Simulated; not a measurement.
**Cost against accuracy in the optics of NaScSe2**

How far do the settings move the optical read-outs of NaScSe2?

Calculated with an electronic-structure code; DFT, PBE, plane-wave PAW, default files, scalar-relativistic, independent-particle optical response without local fields.

### Step 1. The starting structure

Symmetry: R-3m, No. 166, trigonal system. The conventional cell has a = 3.919 Å, b = 3.919 Å, c = 20.708 Å, α = 90.00°, β = 90.00°, γ = 120.00°. Nearest to Se lie 3 Sc at 2.72 Å and 3 Na at 2.98 Å. Nearest to Sc lie 6 Se at 2.72 Å. Na has 6 Se at 2.98 Å nearest. Farther neighbours and most contacts between anions are not listed.

### Step 2. Spectrum

The spectrum is a sum over vertical transitions between filled and empty bands at the fixed density, so many empty bands are needed.

Input file input.yaml:

```yaml
crystal:
  lattice:
    - [1.9595499654, 1.1313467, 6.90267]
    - [-1.9595499654, 1.1313467, 6.90267]
    - [0.0, -2.2626934, 6.90267]
  atoms:
    - { symbol: Se, position: [0.76042, 0.76042, 0.76042] }
    - { symbol: Se, position: [0.23958, 0.23958, 0.23958] }
    - { symbol: Sc, position: [0.5, 0.5, 0.5] }
    - { symbol: Na, position: [0.0, 0.0, 0.0] }
kpoints:
  mp_grid: { grid: [7, 7, 7] }
scf:
  occupations: { method: fixed }
hamiltonian:
  xc: pbe
  pseudopotentials: { kind: paw }
output:
  optics:
    e_range: [0, 20]
    de: 0.05
    sigma: 0.1
    nscf_kmesh: { grid: [8, 8, 8] }
    bands: { spectra_wanted_up_to: 20 }
```

On the command line:

```
$ dft run input.yaml --threads 4 --pin off --max-ram 8192MiB --backend cpu --events-out ev --progress --plain --runs-dir out
```

Numbers of over 12 decimals in the logs are rounded to 6 here.

What it wrote:

```text
[...]
Crystal: 4 atoms, lattice volume = 91.816 Å³
Basis set: ecut = 420 eV, 1799 PW (Γ), FFT grids on a1−a3, a2−a3, a3
Bands: 32, of which v1, the nominal top of the filled ones, is band 26 counted from 1 (25 counted from 0)
[...]
Space group: R-3m (ITA 166), of the structure as read, at distance tolerance 4.5e-5 Å
k-points: 44 of 343
[...]
preconditioner: auto → Resta (q_TF=auto, 2.482 Å⁻¹)  ε∞=4.9  [insulator: Δε(μ)=1.292 eV  Ē_g=7.890 eV  n_scr=28 (ndim 8)  ℏωp=15.5 eV  f_vac=0.050  ε∞_Penn≈4.9]
[...]
SCF 1 converged in 10 iterations: F = -14566.740042 eV  dr2 = 1.05e-12
[...]
SCF converged after 10 iterations
Free energy (F): -14566.740042 eV
[...]
Fermi energy:    7.241880 eV
[...]
(head of the table of spectra)
# eps_inf(xx yy zz) = 8.587075 8.587075 6.891257
# eps_inf_bands = all
# eps_inf_summed_bands(xx yy zz) = 8.553715 8.553715 6.857997
# eps_inf_completed(xx yy zz) = 8.587075 8.587075 6.891257
# k_sum = mesh_cells
# eps2_relative_error = 0.0007
# eps_inf_relative_error = 0.0037
# f_sum_n_eff(xx yy zz) = 23.015124 23.015124 23.020796 of n_electrons = 52.000000
# f_sum_n_eff_momentum_only(xx yy zz) = 19.577817 19.577817 19.583467
# n_bands = 72
# n_bands_set_by = photon_energy
# valid_up_to_ev = 29.914877
# evaluated_top_ev = 84.300000
# all_electron_strengths = true
# band_completion = completed
# lanczos_steps = 6
# wanted_up_to_ev = 20.000000
# change_inside_cells = 0.0003 (estimated)
```

Wall time 68 s (4 threads of Intel Xeon Platinum 8488C (Sapphire Rapids), shared host); peak memory 1.8 GiB; 4.3 min of CPU time.

Numbers from this step:

| Item | Value |
| --- | --- |
| electronic dielectric constant ε∞, mean over x, y and z (by symmetry where fewer were run) | 8.022 |
| absorption onset, first axis (α over 10⁴ cm⁻¹, or the direct gap if that lies higher) | 1.933 eV |
| main peak of Im epsilon, first axis | 2.618 eV |
| centre of weight of the strongest loss peak in the window | 16.69 eV |
| photocurrent from vertical transitions in a film 500 nm thick on a perfect mirror (two passes), AM1.5G, no front reflection, all carriers collected | 16.13 mA/cm² |
| least direct gap on the mesh | 1.933 eV |
| bands summed | 72 |
| spectra valid up to | 29.91 eV |
| program's estimate of the k-sum error in Im epsilon | 0.07 % |
| electrons in the f-sum | 23.02 |

The Im ε has structure finer than the step of the table below, so its rows give means over 0.5 eV, whole bins alone (the curve runs from 0 to 20 eV). Peaks (eV: height): E ∥ x or y 2.60: 16.7, 4.25: 11.1, 7.25: 5.79; E ∥ z 2.70: 6.54, 4.30: 11.9, 5.70: 8.22, 7.25: 9.31.

Im ε against photon energy; means over each step:

| photon energy (eV) | E ∥ x or y | E ∥ z |
| --- | --- | --- |
| 1.5 | 3.6e-4 | 0 |
| 2.0 | 3.10 | 0.0544 |
| 2.5 | 12.8 | 3.57 |
| 3.0 | 6.73 | 5.19 |
| 3.5 | 4.85 | 4.44 |
| 4.0 | 10.1 | 8.09 |
| 4.5 | 9.63 | 9.45 |
| 5.0 | 7.88 | 7.12 |
| 5.5 | 6.20 | 6.97 |
| 6.0 | 4.09 | 5.65 |
| 6.5 | 3.00 | 5.88 |
| 7.0 | 4.70 | 7.67 |
| 7.5 | 4.80 | 6.67 |
| 8.0 | 4.24 | 3.18 |
| 8.5 | 4.82 | 2.84 |
| 9.0 | 3.95 | 3.04 |
| 9.5 | 3.05 | 2.54 |
| 10.0 | 2.99 | 3.21 |
| 10.5 | 2.60 | 2.69 |
| 11.0 | 2.27 | 2.61 |
| 11.5 | 1.80 | 2.32 |
| 12.0 | 1.42 | 1.71 |
| 12.5 | 1.05 | 0.948 |
| 13.0 | 0.859 | 0.840 |
| 13.5 | 0.805 | 0.861 |
| 14.0 | 0.647 | 0.704 |
| 14.5 | 0.689 | 0.676 |
| 15.0 | 0.475 | 0.503 |
| 15.5 | 0.467 | 0.521 |
| 16.0 | 0.418 | 0.504 |
| 16.5 | 0.307 | 0.404 |
| 17.0 | 0.287 | 0.418 |
| 17.5 | 0.312 | 0.353 |
| 18.0 | 0.257 | 0.290 |
| 18.5 | 0.222 | 0.224 |
| 19.0 | 0.258 | 0.216 |
| 19.5 | 0.271 | 0.183 |

### Step 3. Functional LDA

Another local or semilocal functional on the same cell shows how much of the result is the choice of functional.

This step: DFT, LDA, plane-wave PAW, default files, scalar-relativistic, independent-particle optical response without local fields.

Changes to input.yaml since step 2:

```diff
@@ -15,3 +15,3 @@
 hamiltonian:
-  xc: pbe
+  xc: lda
   pseudopotentials: { kind: paw }
```

What it wrote:

```text
[...]
Crystal: 4 atoms, lattice volume = 91.816 Å³
Basis set: ecut = 420 eV, 1799 PW (Γ), FFT grids on a1−a3, a2−a3, a3
Bands: 32, of which v1, the nominal top of the filled ones, is band 26 counted from 1 (25 counted from 0)
[...]
k-points: 44 of 343
[...]
SCF 1 converged in 10 iterations: F = -14328.572258 eV  dr2 = 2.33e-12
[...]
SCF converged after 10 iterations
Free energy (F): -14328.572258 eV
[...]
Fermi energy:    6.971131 eV
[...]
(head of the table of spectra)
# eps_inf(xx yy zz) = 9.118527 9.118527 7.235454
# eps_inf_bands = all
# eps_inf_summed_bands(xx yy zz) = 9.084916 9.084916 7.201965
# eps_inf_completed(xx yy zz) = 9.118527 9.118527 7.235454
# k_sum = mesh_cells
# eps2_relative_error = 0.0007
# eps_inf_relative_error = 0.0037
# f_sum_n_eff(xx yy zz) = 22.998958 22.998958 23.009791 of n_electrons = 52.000000
# f_sum_n_eff_momentum_only(xx yy zz) = 19.619295 19.619295 19.627309
# n_bands = 72
# n_bands_set_by = photon_energy
# valid_up_to_ev = 29.773095
# evaluated_top_ev = 83.450000
# all_electron_strengths = true
# band_completion = completed
# lanczos_steps = 6
# wanted_up_to_ev = 20.000000
# change_inside_cells = 0.0003 (estimated)
```

The job ended after 69 s (4 threads; peak memory 1.8 GiB).

This step gave:

* electronic dielectric constant ε∞, mean over x, y and z (by symmetry where fewer were run): 8.491
* absorption onset, first axis (α over 10⁴ cm⁻¹, or the direct gap if that lies higher): 1.817 eV
* main peak of Im epsilon, first axis: 2.508 eV
* centre of weight of the strongest loss peak in the window: 16.55 eV
* photocurrent from vertical transitions in a film 500 nm thick on a perfect mirror (two passes), AM1.5G, no front reflection, all carriers collected: 19.16 mA/cm²
* least direct gap on the mesh: 1.817 eV
* spectra valid up to: 29.77 eV
* electrons in the f-sum: 23.00

The Im ε, E ∥ x or y has structure finer than the step of the table below, so its rows give means over 0.5 eV, whole bins alone (the curve runs from 0 to 20 eV). Peaks (eV: height): base run 2.60: 16.7, 4.25: 11.1, 7.25: 5.79; functional LDA 2.50: 17.8, 4.15: 10.9, 7.15: 6.03.

The runs together, line E ∥ x or y. The Im ε, E ∥ x or y by photon energy; means over each step:

| photon energy (eV) | base run | functional LDA |
| --- | --- | --- |
| 1.0 | 0 | 0 |
| 1.5 | 3.6e-4 | 0.0250 |
| 2.0 | 3.10 | 5.23 |
| 2.5 | 12.8 | 14.2 |
| 3.0 | 6.73 | 5.56 |
| 3.5 | 4.85 | 6.10 |
| 4.0 | 10.1 | 10.3 |
| 4.5 | 9.63 | 9.28 |
| 5.0 | 7.88 | 8.12 |
| 5.5 | 6.20 | 6.34 |
| 6.0 | 4.09 | 4.04 |
| 6.5 | 3.00 | 3.31 |
| 7.0 | 4.70 | 5.05 |
| 7.5 | 4.80 | 4.59 |
| 8.0 | 4.24 | 4.19 |
| 8.5 | 4.82 | 4.86 |
| 9.0 | 3.95 | 3.61 |
| 9.5 | 3.05 | 2.93 |
| 10.0 | 2.99 | 2.82 |
| 10.5 | 2.60 | 2.48 |
| 11.0 | 2.27 | 2.14 |
| 11.5 | 1.80 | 1.67 |
| 12.0 | 1.42 | 1.34 |
| 12.5 | 1.05 | 0.975 |
| 13.0 | 0.859 | 0.844 |
| 13.5 | 0.805 | 0.779 |
| 14.0 | 0.647 | 0.629 |
| 14.5 | 0.689 | 0.679 |
| 15.0 | 0.475 | 0.458 |
| 15.5 | 0.467 | 0.466 |
| 16.0 | 0.418 | 0.398 |
| 16.5 | 0.307 | 0.294 |
| 17.0 | 0.287 | 0.287 |
| 17.5 | 0.312 | 0.303 |
| 18.0 | 0.257 | 0.252 |
| 18.5 | 0.222 | 0.232 |
| 19.0 | 0.258 | 0.261 |
| 19.5 | 0.271 | 0.274 |

ε∞ goes from 8.02 to 8.49, the least direct gap goes from 1.93 to 1.82 eV, the onset goes from 1.93 to 1.82 eV and the main peak goes from 2.62 to 2.51 eV, at about the same cost.

### Step 4. Functional r2SCAN

r2SCAN is a meta-GGA; through the kinetic-energy density it tends to open gaps somewhat over a GGA.

This step: DFT, r2SCAN, plane-wave PAW, default files, scalar-relativistic, independent-particle optical response without local fields.

Changes to input.yaml since step 3:

```diff
@@ -15,3 +15,3 @@
 hamiltonian:
-  xc: lda
+  xc: r2scan
   pseudopotentials: { kind: paw }
```

What it wrote:

```text
[...]
Crystal: 4 atoms, lattice volume = 91.816 Å³
Basis set: ecut = 500 eV, 2329 PW (Γ), FFT grids on a1−a3, a2−a3, a3, exchange–correlation on 120×120×216 points (64 copies of the dense FFT grid, shifted against one another)
Bands: 32, of which v1, the nominal top of the filled ones, is band 26 counted from 1 (25 counted from 0)
[...]
k-points: 44 of 343
[...]
SCF 1 converged in 10 iterations: F = -14592.848509 eV  dr2 = 2.98e-12
[...]
SCF converged after 10 iterations
Free energy (F): -14592.848509 eV
[...]
Fermi energy:    6.970121 eV
[...]
(head of the table of spectra)
# eps_inf(xx yy zz) = 7.212564 7.212564 6.003189
# eps_inf_bands = all
# eps_inf_summed_bands(xx yy zz) = 7.180358 7.180358 5.971073
# eps_inf_completed(xx yy zz) = 7.212564 7.212564 6.003189
# k_sum = mesh_cells
# eps2_relative_error = 0.0008
# eps_inf_relative_error = 0.0037
# f_sum_n_eff(xx yy zz) = 24.103358 24.103358 24.112123 of n_electrons = 52.000000
# f_sum_n_eff_momentum_only(xx yy zz) = 18.611702 18.611702 18.613725
# n_bands = 72
# n_bands_set_by = photon_energy
# valid_up_to_ev = 31.533023
# evaluated_top_ev = 88.250000
# all_electron_strengths = true
# band_completion = completed
# lanczos_steps = 6
# wanted_up_to_ev = 20.000000
# change_inside_cells = 0.0002 (estimated)
```

It took 84 s on 4 threads; peak memory 2.1 GiB.

Numbers from this step:

```
electronic dielectric constant ε∞, mean over x, y and z (by symmetry where fewer were run)                                                          : 6.809
absorption onset, first axis (α over 10⁴ cm⁻¹, or the direct gap if that lies higher)                                                               : 2.305 eV
main peak of Im epsilon, first axis                                                                                                                 : 3.025 eV
centre of weight of the strongest loss peak in the window                                                                                           : 17.48 eV
photocurrent from vertical transitions in a film 500 nm thick on a perfect mirror (two passes), AM1.5G, no front reflection, all carriers collected : 8.858 mA/cm²
least direct gap on the mesh                                                                                                                        : 2.305 eV
spectra valid up to                                                                                                                                 : 31.53 eV
program's estimate of the k-sum error in Im epsilon                                                                                                 : 0.08 %
electrons in the f-sum                                                                                                                              : 24.10
```

The Im ε, E ∥ x or y has structure finer than the step of the table below, so its rows give means over 0.5 eV, whole bins alone (the curve runs from 0 to 20 eV). Peaks (eV: height): base run 2.60: 16.7, 4.25: 11.1, 7.25: 5.79; functional r2SCAN 3.05: 13.5, 4.60: 10.6, 7.95: 4.96.

The runs together, line E ∥ x or y. The Im ε, E ∥ x or y by photon energy; means over each step:

| photon energy (eV) | base run | functional r2SCAN |
| --- | --- | --- |
| 1.5 | 3.6e-4 | 0 |
| 2.0 | 3.10 | 0.0276 |
| 2.5 | 12.8 | 4.12 |
| 3.0 | 6.73 | 11.0 |
| 3.5 | 4.85 | 4.64 |
| 4.0 | 10.1 | 4.77 |
| 4.5 | 9.63 | 9.93 |
| 5.0 | 7.88 | 8.18 |
| 5.5 | 6.20 | 7.11 |
| 6.0 | 4.09 | 4.90 |
| 6.5 | 3.00 | 3.09 |
| 7.0 | 4.70 | 2.52 |
| 7.5 | 4.80 | 4.20 |
| 8.0 | 4.24 | 4.63 |
| 8.5 | 4.82 | 4.15 |
| 9.0 | 3.95 | 4.53 |
| 9.5 | 3.05 | 4.27 |
| 10.0 | 2.99 | 3.29 |
| 10.5 | 2.60 | 3.08 |
| 11.0 | 2.27 | 2.75 |
| 11.5 | 1.80 | 2.45 |
| 12.0 | 1.42 | 2.03 |
| 12.5 | 1.05 | 1.58 |
| 13.0 | 0.859 | 1.29 |
| 13.5 | 0.805 | 0.932 |
| 14.0 | 0.647 | 0.841 |
| 14.5 | 0.689 | 0.754 |
| 15.0 | 0.475 | 0.659 |
| 15.5 | 0.467 | 0.612 |
| 16.0 | 0.418 | 0.449 |
| 16.5 | 0.307 | 0.465 |
| 17.0 | 0.287 | 0.395 |
| 17.5 | 0.312 | 0.301 |
| 18.0 | 0.257 | 0.296 |
| 18.5 | 0.222 | 0.314 |
| 19.0 | 0.258 | 0.251 |
| 19.5 | 0.271 | 0.219 |

ε∞ goes from 8.02 to 6.81, the least direct gap goes from 1.93 to 2.31 eV, the onset goes from 1.93 to 2.31 eV and the main peak goes from 2.62 to 3.03 eV, at about the same cost.

### Step 5. Static response with local fields, r2SCAN

A static field by perturbation theory: the induced potential is included, and the Born charges come with it.

This step: DFT, r2SCAN, plane-wave PAW, default files, scalar-relativistic, static field response by perturbation theory with local fields.

Changes to input.yaml since step 4:

```diff
@@ -17,8 +17,2 @@
   pseudopotentials: { kind: paw }
-output:
-  optics:
-    e_range: [0, 20]
-    de: 0.05
-    sigma: 0.1
-    nscf_kmesh: { grid: [8, 8, 8] }
-    bands: { spectra_wanted_up_to: 20 }
+dielectric: {}
```

What it wrote:

```text
[...]
Crystal: 4 atoms, lattice volume = 91.816 Å³
Basis set: ecut = 500 eV, 2329 PW (Γ), exchange–correlation on 216×216×216 points (64 copies of the dense FFT grid, shifted against one another)
Bands: 32, of which v1, the nominal top of the filled ones, is band 26 counted from 1 (25 counted from 0)
[...]
k-points: 100 of 343 (irreducible under 2 space group operations, time reversal used)
[...]
SCF 1 converged in 10 iterations: F = -14592.848509 eV  dr2 = 3.01e-12
[...]
DFPT response loops at Γ: preconditioner auto → Resta (q_TF=auto, 2.482 Å⁻¹)  ε∞=6.0 (no band partly filled); β = 1.00, the filter's whole step (`scf.mixing.beta` (0.50) is not read by the response loops at its default; to damp them type it under 1.00, their step now; it binds the ground state too); Broyden in place of MSR1
[...]
Bands: 27, of which v1, the nominal top of the filled ones, is band 26 counted from 1 (25 counted from 0)
k-points: 110 of 1000
[...]
SCF 1 converged in 4 iterations: F = -14592.823767 eV  dr2 = 1.44e-8
[...]
SCF converged after 10 iterations
Free energy (F): -14592.848509 eV
[...]
Fermi energy:    6.970121 eV
[...]
ε∞ (high-frequency dielectric tensor):
[...]
solved inside a basis spanned on kpoints, on 10×10×10 k-points, its susceptibility summed on 12×12×12: ε∞ is read to err by 3.5e-2, Z* by 3.9e-2 e (field_mesh: kpoints solves on kpoints); Z* is corrected for what the basis lacks
```

Wall time 5 min (4 threads); peak memory 3.7 GiB.

Read-outs, printed or worked out from the files:

```
electronic dielectric constant ε∞, mean over x, y and z (by symmetry where fewer were run) : 6.281
```

ε∞ with local fields:

```
7.04 0.00 0.00
0.00 7.04 0.00
0.00 0.00 4.77
```

Diagonal elements. Born, by row:

| atom | Z*xx (e) | Z*yy (e) | Z*zz (e) |
| --- | --- | --- | --- |
| Se1 | -2.732 | -2.732 | -1.677 |
| Se2 | -2.732 | -2.732 | -1.677 |
| Sc3 | 4.415 | 4.415 | 1.582 |
| Na4 | 1.05 | 1.05 | 1.772 |

The principal values of the ε∞ with local fields are 4.77, 7.04 and 7.04.

(Part 1 of 2 ends here.)

[Logs are printed without paths, hosts, clocks, repeated set-up lines and the standing remarks that a program may print on its own settings, such as how far it seeks lower states.]

[Hosts, paths, dates, database ids (printed as entryN), source tags and the programs' standing remarks are cut or masked in the printed files.]
